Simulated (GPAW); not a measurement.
Consider AlCr2 (I4/mmm).

```xyz
3
Lattice="-1.4654 1.4654 4.3128 1.4654 -1.4654 4.3128 1.4654 1.4654 -4.3128" Properties=species:S:1:pos:R:3 pbc="T T T"
Cr    0.0000    0.0000    5.9043
Cr    0.0000    0.0000    2.7213
Al    0.0000    0.0000    0.0000
```

Absorber: atom 3, with 8 Cr at 2.61 Å, 2 Cr at 2.72 Å and 4 Al at 2.93 Å (14-fold, site symmetry 4/mmm). Method: GPAW, LDA, excited-electron core hole (neutral cell), 15-atom cell with 6.3 Å between holes, 5×5×5 k points, dipole transitions, Gaussian full width 0.9 eV up to 4 eV, rising linearly to 3.5 eV at 25 eV.

Q: Predict the near-edge structure at the Al K edge.

Main maxima up to 24 eV above the zero (height): 2.0 eV (0.88), 6.3 eV (1.78) and 13.5 eV (1.08). A K edge sees empty p states on the absorber. The total-energy difference is 1548.82 eV. The tabulated edge of the element is 1559 eV. The functional leaves an error in such absolute values: in the free atom LDA prices this hole 7.2 eV below PBE (computed apart), and PBE is itself good to a few eV.

The Al K spectrum (energy from the lowest empty level; intensity scaled to a mean of 1 over the first 20 eV; polarised curves are means over the symmetry-equivalent atoms):

| E (eV) | isotropic | ε ⊥ c | ε ∥ c |
| --- | --- | --- | --- |
| -2.0 | 0.00 | 0.00 | 0.00 |
| -1.0 | 0.00 | 0.00 | 0.00 |
| 0.0 | 0.09 | 0.10 | 0.08 |
| 1.0 | 0.40 | 0.31 | 0.59 |
| 2.0 | 0.88 | 0.98 | 0.68 |
| 3.0 | 0.84 | 0.95 | 0.63 |
| 4.0 | 0.70 | 0.82 | 0.45 |
| 5.0 | 1.15 | 1.51 | 0.43 |
| 6.0 | 1.74 | 2.01 | 1.18 |
| 7.0 | 1.64 | 1.48 | 1.94 |
| 8.0 | 1.50 | 1.31 | 1.87 |
| 9.0 | 1.32 | 1.18 | 1.60 |
| 10.0 | 1.12 | 0.91 | 1.54 |
| 11.0 | 0.97 | 0.69 | 1.53 |
| 12.0 | 0.98 | 0.89 | 1.16 |
| 13.0 | 1.06 | 1.17 | 0.83 |
| 14.0 | 1.06 | 1.21 | 0.76 |
| 15.0 | 0.93 | 1.02 | 0.75 |
| 16.0 | 0.83 | 0.85 | 0.78 |
| 17.0 | 0.81 | 0.80 | 0.84 |
| 18.0 | 0.82 | 0.79 | 0.86 |
| 19.0 | 0.78 | 0.76 | 0.81 |
| 20.0 | 0.73 | 0.73 | 0.73 |
| 21.0 | 0.68 | 0.70 | 0.65 |
| 22.0 | 0.62 | 0.64 | 0.59 |
| 23.0 | 0.58 | 0.57 | 0.60 |
| 24.0 | 0.58 | 0.54 | 0.68 |
| 25.0 | 0.62 | 0.56 | 0.74 |
| 26.0 | 0.68 | 0.64 | 0.77 |
| 27.0 | 0.78 | 0.77 | 0.80 |
| 28.0 | 0.92 | 0.93 | 0.88 |

The hole lies in one spin channel, while the script sums the empty states of both and takes the lower zero; where the two channels are split, this blurs and shifts the curve. The starting moments shrank to 0.00 μB or less, so this is hardly a magnetic state. The holes are only 6.3 Å apart, so the shape is probably not converged with cell size; no larger cell was run here. The mesh is coarse (0.27 Å⁻¹ between points), so small maxima may be mesh ripples. The structure is a computed Materials Project entry and may be a hypothetical form.

Wall times of the underlying runs (GPAW, LDA, spin-polarised, AlCr2, cutoff 430 eV), all on 4 MPI ranks of Intel Xeon Platinum 8488C (Sapphire Rapids), shared host:

| run | atoms | k-mesh | spectrum's k-mesh | empty bands | core hole | wall time |
| --- | --- | --- | --- | --- | --- | --- |
| SCF | 3 | 12×12×12 | – | – | – | 68 s |
| core-level spectrum | 15 | 4×4×4 | 5×5×5 | 163 | XCH | 3.8 min |

[Banner, clock and machine lines of the logs are left out without a mark of their own.]

[Logs are printed without paths, hosts, clocks, repeated set-up lines and the standing remarks that a program may print on its own settings, such as how far it seeks lower states.]

[Hosts, paths, dates, database ids (printed as entryN), source tags and the programs' standing remarks are cut or masked in the printed files.]

[Lists of maxima count a maximum above −3 eV only where it reaches 4 % of the highest in the window and stands out from its surroundings by 2 % of it (1.5 % where it reaches 55 %); shoulders and weaker maxima are passed over, and of the rest the first, up to two pre-edge ones and the few strongest are named.]
